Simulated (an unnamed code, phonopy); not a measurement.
Entries from a set of simulations; values are calculated unless marked as measured.

```xyz
2
Lattice="0.000 2.164 2.164 2.164 0.000 2.164 2.164 2.164 0.000" Properties=species:S:1:pos:R:3 pbc="T T T" subject="Grüneisen parameters and expansion of SiC (Moissanite 3C, F-43m)" method="DFT LDA, scalar-relativistic, plane waves, PAW" program="unnamed code and phonopy 4.10.0" settings_of_one_run="cutoff 420 eV, 12×12×12 k-mesh, fixed occupations, 4×4×4 q-mesh" cost="14 runs, 5 min in all on 4 threads of Arm Neoverse V2, shared host (the runs of this entry)" notes="The program’s warnings: phonon interpolation lacks quadrupole term." volume_expansion_coefficient_at_300_k="7.07 1e-6/K" isothermal_bulk_modulus_at_300_k="223.9 GPa" c_p_at_300_k="13.55 J/mol-atom/K" grueneisen_parameter_at_300_k="0.72" mean_mode_grueneisen_parameter_at_300_k="0.707"
Si    0.000    0.000    0.000
C     1.082    1.082    1.082
```

[Logs are printed without paths, hosts, clocks, repeated set-up lines and the standing remarks that a program may print on its own settings, such as how far it seeks lower states.]

[Hosts, paths, dates, database ids (printed as entryN), source tags and the programs' standing remarks are cut or masked in the printed files.]

[A step with changed settings may run another functional than the one named; its input shows which.]
